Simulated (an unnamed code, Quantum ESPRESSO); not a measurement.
# Optical response of a layer of ZnF2 (model structure), part 3 of 4

Wanted: the polarisability per area and the absorbance of a ZnF2 (model structure) sheet. The structure is a model built here, which may or may not match a known phase. The cell is first relaxed with the unnamed code.

Quantum ESPRESSO 7.5; DFT, PBE, plane waves with norm-conserving potentials (PseudoDojo), scalar-relativistic, independent-particle optical response without local fields and without the non-local commutator.

So far. Step 3 (Ground state): There is a gap, 4.54 eV on this mesh (points off the mesh can give less), so no carriers' term is needed.

## 4. Ground state with the final occupations

Level of this step: DFT, PBE, plane waves with norm-conserving potentials (PseudoDojo), scalar-relativistic, ground state (Quantum ESPRESSO).

With the gap or the metal settled, the ground state is repeated with the fitting occupations, and the later steps take its density.

Contents of scf.in:

```
&control
  calculation = 'scf'
  prefix = 'x'
  outdir = './tmp'
  pseudo_dir = './'
  verbosity = 'high'
/
&system
  ibrav = 0
  nat = 3
  ntyp = 2
  ecutwfc = 90
  occupations = 'fixed'
/
&electrons
  conv_thr = 1e-09
  electron_maxstep = 100
/
ATOMIC_SPECIES
  Zn 1.0 Zn.upf
  F 1.0 F.upf
CELL_PARAMETERS angstrom
  3.405888376000 0.000000000000 0.000000000000
  0.000000000000 3.405888376000 0.000000000000
  0.000000000000 0.000000000000 18.667500000000
ATOMIC_POSITIONS crystal
  Zn 1.000000000000 0.000000000000 0.500000000000
  F 0.500000000000 0.000000000000 0.549157150000
  F 1.000000000000 0.500000000000 0.450842850000
K_POINTS automatic
  7 7 1 0 0 0
```

Launch:

```bash
$ mpirun -n 4 pw.x -nk 4 -in scf.in
```

The program printed:

```text
[banner, memory and clock lines left out]

     using ibrav=0 with symmetry is DISCOURAGED, use correct ibrav instead

     G-vector sticks info

     bravais-lattice index     =            0
     lattice parameter (alat)  =       6.4362  a.u.
     unit-cell volume          =    1461.3141 (a.u.)^3
     number of atoms/cell      =            3
     number of atomic types    =            2
     number of electrons       =        34.00
     number of Kohn-Sham states=           17
     kinetic-energy cutoff     =      90.0000  Ry
     charge density cutoff     =     360.0000  Ry
     scf convergence threshold =      1.0E-09
     mixing beta               =       0.7000
     number of iterations used =            8  plain     mixing
     Exchange-correlation= PBE
                           (   1   4   3   4   0   0   0)

     celldm(1)=   6.436196  celldm(2)=   0.000000  celldm(3)=   0.000000
     celldm(4)=   0.000000  celldm(5)=   0.000000  celldm(6)=   0.000000

     crystal axes: (cart. coord. in units of alat)
               a(1) = (   1.000000   0.000000   0.000000 )
               a(2) = (   0.000000   1.000000   0.000000 )
               a(3) = (   0.000000   0.000000   5.480949 )

     reciprocal axes: (cart. coord. in units 2 pi/alat)
               b(1) = (  1.000000  0.000000  0.000000 )
               b(2) = (  0.000000  1.000000  0.000000 )
               b(3) = (  0.000000  0.000000  0.182450 )

     ./Zn.upf
     Pseudo is Norm-conserving + core correction, Zval = 20.0
     Generated using ONCVPSP code by D. R. Hamann
     Using radial grid of 1326 points,  6 beta functions with:
                l(1) =   0
                l(2) =   0
                l(3) =   1
                l(4) =   1
                l(5) =   2
                l(6) =   2

     ./F.upf
     Pseudo is Norm-conserving + core correction, Zval =  7.0
     Generated using ONCVPSP code by D. R. Hamann
     Using radial grid of  832 points,  5 beta functions with:
                l(1) =   0
                l(2) =   0
                l(3) =   1
                l(4) =   1
                l(5) =   2

     atomic species   valence    mass     pseudopotential
     Zn               20.00     1.00000     Zn( 1.00)
     F                 7.00     1.00000     F ( 1.00)

      8 Sym. Ops. (no inversion) found

                                    s                        frac. trans.

     [... symmetry matrices left out ...]
   Cartesian axes

     site n.     atom                  positions (alat units)
         1        Zn     tau(   1) = (   1.0000000   0.0000000   2.7404744  )
         2        F      tau(   2) = (   0.5000000   0.0000000   3.0099023  )
         3        F      tau(   3) = (   1.0000000   0.5000000   2.4710466  )

   Crystallographic axes

     site n.     atom                  positions (cryst. coord.)
         1        Zn     tau(   1) = (  1.0000000  0.0000000  0.5000000  )
         2        F      tau(   2) = (  0.5000000  0.0000000  0.5491571  )
         3        F      tau(   3) = (  1.0000000  0.5000000  0.4508428  )

     number of k points=    10
                       cart. coord. in units 2pi/alat
        k(    1) = (   0.0000000   0.0000000   0.0000000), wk =   0.0408163
        k(    2) = (   0.0000000   0.1428571   0.0000000), wk =   0.1632653
        k(    3) = (   0.0000000   0.2857143   0.0000000), wk =   0.1632653
        k(    4) = (   0.0000000   0.4285714   0.0000000), wk =   0.1632653
        k(    5) = (   0.1428571   0.1428571   0.0000000), wk =   0.1632653
        k(    6) = (   0.1428571   0.2857143   0.0000000), wk =   0.3265306
        k(    7) = (   0.1428571   0.4285714   0.0000000), wk =   0.3265306
        k(    8) = (   0.2857143   0.2857143   0.0000000), wk =   0.1632653
        k(    9) = (   0.2857143   0.4285714   0.0000000), wk =   0.3265306
        k(   10) = (   0.4285714   0.4285714   0.0000000), wk =   0.1632653

                       cryst. coord.
        k(    1) = (   0.0000000   0.0000000   0.0000000), wk =   0.0408163
        k(    2) = (   0.0000000   0.1428571   0.0000000), wk =   0.1632653
        k(    3) = (   0.0000000   0.2857143   0.0000000), wk =   0.1632653
        k(    4) = (   0.0000000   0.4285714   0.0000000), wk =   0.1632653
        k(    5) = (   0.1428571   0.1428571   0.0000000), wk =   0.1632653
        k(    6) = (   0.1428571   0.2857143   0.0000000), wk =   0.3265306
        k(    7) = (   0.1428571   0.4285714   0.0000000), wk =   0.3265306
        k(    8) = (   0.2857143   0.2857143   0.0000000), wk =   0.1632653
        k(    9) = (   0.2857143   0.4285714   0.0000000), wk =   0.3265306
        k(   10) = (   0.4285714   0.4285714   0.0000000), wk =   0.1632653

     Dense  grid:   168733 G-vectors     FFT dimensions: (  40,  40, 216)

     Initial potential from superposition of free atoms

     starting charge      33.9999, renormalised to      34.0000

     negative rho (up, down):  4.518E-05 0.000E+00
     Starting wfcs are   18 randomized atomic wfcs

     Self-consistent Calculation

     iteration #  1     ecut=    90.00 Ry     beta= 0.70
     Davidson diagonalization with overlap

------------------
     ethr =  1.00E-02,  avg # of iterations =  2.0

     negative rho (up, down):  7.633E-07 0.000E+00

     total energy              =    -516.63756655 Ry
     estimated scf accuracy    <       0.43241712 Ry

     iteration #  2     ecut=    90.00 Ry     beta= 0.70
     Davidson diagonalization with overlap

------------------
     ethr =  1.27E-03,  avg # of iterations =  3.0

     negative rho (up, down):  3.457E-07 0.000E+00

     total energy              =    -516.75613906 Ry
     estimated scf accuracy    <       0.44997956 Ry

     iteration #  3     ecut=    90.00 Ry     beta= 0.70
     Davidson diagonalization with overlap

------------------
     ethr =  1.27E-03,  avg # of iterations =  2.0

     total energy              =    -516.84284705 Ry
     estimated scf accuracy    <       0.00183306 Ry

     iteration #  4     ecut=    90.00 Ry     beta= 0.70
     Davidson diagonalization with overlap

------------------
     ethr =  5.39E-06,  avg # of iterations =  3.7

     total energy              =    -516.84334159 Ry
     estimated scf accuracy    <       0.00075284 Ry

     iteration #  5     ecut=    90.00 Ry     beta= 0.70
     Davidson diagonalization with overlap

------------------
     ethr =  2.21E-06,  avg # of iterations =  2.0

     total energy              =    -516.84343175 Ry
     estimated scf accuracy    <       0.00002603 Ry

     iteration #  6     ecut=    90.00 Ry     beta= 0.70
     Davidson diagonalization with overlap

------------------
     ethr =  7.66E-08,  avg # of iterations =  3.1

     negative rho (up, down):  1.476E-08 0.000E+00

     total energy              =    -516.84344334 Ry
     estimated scf accuracy    <       0.00000591 Ry

     iteration #  7     ecut=    90.00 Ry     beta= 0.70
     Davidson diagonalization with overlap

------------------
     ethr =  1.74E-08,  avg # of iterations =  2.0

     total energy              =    -516.84344300 Ry
     estimated scf accuracy    <       0.00000150 Ry

     iteration #  8     ecut=    90.00 Ry     beta= 0.70
     Davidson diagonalization with overlap

------------------
     ethr =  4.42E-09,  avg # of iterations =  2.0

     total energy              =    -516.84344335 Ry
     estimated scf accuracy    <          3.7E-09 Ry

     iteration #  9     ecut=    90.00 Ry     beta= 0.70
     Davidson diagonalization with overlap

------------------
     ethr =  1.08E-11,  avg # of iterations =  4.5

     total energy              =    -516.84344335 Ry
     estimated scf accuracy    <          1.4E-09 Ry

     iteration # 10     ecut=    90.00 Ry     beta= 0.70
     Davidson diagonalization with overlap

------------------
     ethr =  4.07E-12,  avg # of iterations =  1.0

     End of self-consistent calculation

          k = 0.0000 0.0000 0.0000 ( 21079 PWs)   bands (ev):

  -128.4906 -82.7241 -82.6510 -82.6510 -27.0372 -26.7153 -10.8914 -10.8914
   -10.3064 -10.2886  -9.4368  -8.1013  -8.1013  -7.9855  -6.7664  -6.7664
    -6.6918

     occupation numbers
     1.0000   1.0000   1.0000   1.0000   1.0000   1.0000   1.0000   1.0000
     1.0000   1.0000   1.0000   1.0000   1.0000   1.0000   1.0000   1.0000
     1.0000

          k = 0.0000 0.1429 0.0000 ( 21063 PWs)   bands (ev):

  -128.4906 -82.7241 -82.6511 -82.6510 -27.0096 -26.7191 -10.9261 -10.8850
   -10.2856 -10.1334  -9.5258  -8.3819  -8.0495  -7.9634  -6.9873  -6.7937
    -6.6137

     occupation numbers
     1.0000   1.0000   1.0000   1.0000   1.0000   1.0000   1.0000   1.0000
     1.0000   1.0000   1.0000   1.0000   1.0000   1.0000   1.0000   1.0000
     1.0000

          k = 0.0000 0.2857 0.0000 ( 21032 PWs)   bands (ev):

  -128.4905 -82.7241 -82.6515 -82.6510 -26.9393 -26.7356 -10.9292 -10.8704
   -10.2454  -9.7760  -9.6872  -8.9835  -8.2716  -7.6669  -7.2423  -6.8798
    -6.6250

     occupation numbers
     1.0000   1.0000   1.0000   1.0000   1.0000   1.0000   1.0000   1.0000
     1.0000   1.0000   1.0000   1.0000   1.0000   1.0000   1.0000   1.0000
     1.0000

     [... further k points left out ...]

     highest occupied level (ev):    -6.5895

!    total energy              =    -516.84344335 Ry
     estimated scf accuracy    <          8.3E-10 Ry

     The total energy is the sum of the following terms:
     one-electron contribution =   -1946.11676577 Ry
     hartree contribution      =     972.02458516 Ry
     xc contribution           =     -67.14037720 Ry
     ewald contribution        =     524.38911446 Ry

     convergence has been achieved in  10 iterations

     XML data file, charge density, pseudopotentials, collected wavefunctions

```

## 5. Bands on the whole mesh, 17×17×1

The response needs many more empty bands than the density does.

This step: DFT, PBE, plane waves with norm-conserving potentials (PseudoDojo), scalar-relativistic, bands at fixed density (Quantum ESPRESSO 7.5).

nscf.in, as its differences from scf.in of step 4:

```diff
@@ -1,3 +1,3 @@
 &control
-  calculation = 'scf'
+  calculation = 'nscf'
   prefix = 'x'
@@ -5,3 +5,2 @@
   pseudo_dir = './'
-  verbosity = 'high'
 /
@@ -13,2 +12,5 @@
   occupations = 'fixed'
+  nbnd = 49
+  nosym = .true.
+  noinv = .true.
 /
@@ -17,2 +19,3 @@
   electron_maxstep = 100
+  diago_full_acc = .true.
 /
@@ -30,2 +33,2 @@
 K_POINTS automatic
-  7 7 1 0 0 0
+  17 17 1 0 0 0
```

Launch:

```bash
$ mpirun -n 4 pw.x -nk 4 -in nscf.in
```

The program printed:

```text
[banner, memory and clock lines left out]

     Atomic positions and unit cell read from directory:

     G-vector sticks info

     bravais-lattice index     =            0
     lattice parameter (alat)  =       6.4362  a.u.
     unit-cell volume          =    1461.3141 (a.u.)^3
     number of atoms/cell      =            3
     number of atomic types    =            2
     number of electrons       =        34.00
     number of Kohn-Sham states=           49
     kinetic-energy cutoff     =      90.0000  Ry
     charge density cutoff     =     360.0000  Ry
     Exchange-correlation= PBE
                           (   1   4   3   4   0   0   0)

     celldm(1)=   6.436196  celldm(2)=   0.000000  celldm(3)=   0.000000
     celldm(4)=   0.000000  celldm(5)=   0.000000  celldm(6)=   0.000000

     crystal axes: (cart. coord. in units of alat)
               a(1) = (   1.000000   0.000000   0.000000 )
               a(2) = (   0.000000   1.000000   0.000000 )
               a(3) = (   0.000000   0.000000   5.480949 )

     reciprocal axes: (cart. coord. in units 2 pi/alat)
               b(1) = (  1.000000  0.000000  0.000000 )
               b(2) = (  0.000000  1.000000  0.000000 )
               b(3) = (  0.000000  0.000000  0.182450 )

     ./Zn.upf
     Pseudo is Norm-conserving + core correction, Zval = 20.0
     Generated using ONCVPSP code by D. R. Hamann
     Using radial grid of 1326 points,  6 beta functions with:
                l(1) =   0
                l(2) =   0
                l(3) =   1
                l(4) =   1
                l(5) =   2
                l(6) =   2

     ./F.upf
     Pseudo is Norm-conserving + core correction, Zval =  7.0
     Generated using ONCVPSP code by D. R. Hamann
     Using radial grid of  832 points,  5 beta functions with:
                l(1) =   0
                l(2) =   0
                l(3) =   1
                l(4) =   1
                l(5) =   2

     atomic species   valence    mass     pseudopotential
     Zn               20.00     1.00000     Zn( 1.00)
     F                 7.00     1.00000     F ( 1.00)

     No symmetry found

   Cartesian axes

     site n.     atom                  positions (alat units)
         1        Zn     tau(   1) = (   1.0000000   0.0000000   2.7404744  )
         2        F      tau(   2) = (   0.5000000   0.0000000   3.0099023  )
         3        F      tau(   3) = (   1.0000000   0.5000000   2.4710466  )

     number of k points=   289

     Number of k-points >= 100: set verbosity='high' to print them.

     Dense  grid:   168733 G-vectors     FFT dimensions: (  40,  40, 216)

     The potential is recalculated from file :

     Starting wfcs are   18 randomized atomic wfcs +   31 random wfcs

     Band Structure Calculation
     Davidson diagonalization with overlap

     ethr =  2.94E-12,  avg # of iterations = 52.5

     End of band structure calculation

     Number of k-points >= 100: set verbosity='high' to print the bands.

     highest occupied, lowest unoccupied level (ev):    -6.5894   -2.0541

     XML data file, pseudopotentials, collected wavefunctions

[... left out ...]
ulation
     Davidson diagonalization with overlap

     ethr =  2.94E-12,  avg # of iterations = 52.5

     End of band structure calculation

     Number of k-points >= 100: set verbosity='high' to print the bands.

     highest occupied, lowest unoccupied level (ev):    -6.5894   -2.0541

     XML data file, pseudopotentials, collected wavefunctions

```

(Part 3 of 4 ends here.)

[Machine, clock, banner and «Message from routine» lines are left out of the logs.]

[Logs are printed without paths, hosts, clocks, repeated set-up lines and the standing remarks that a program may print on its own settings, such as how far it seeks lower states.]

[Hosts, paths, dates, database ids (printed as entryN), source tags and the programs' standing remarks are cut or masked in the printed files.]
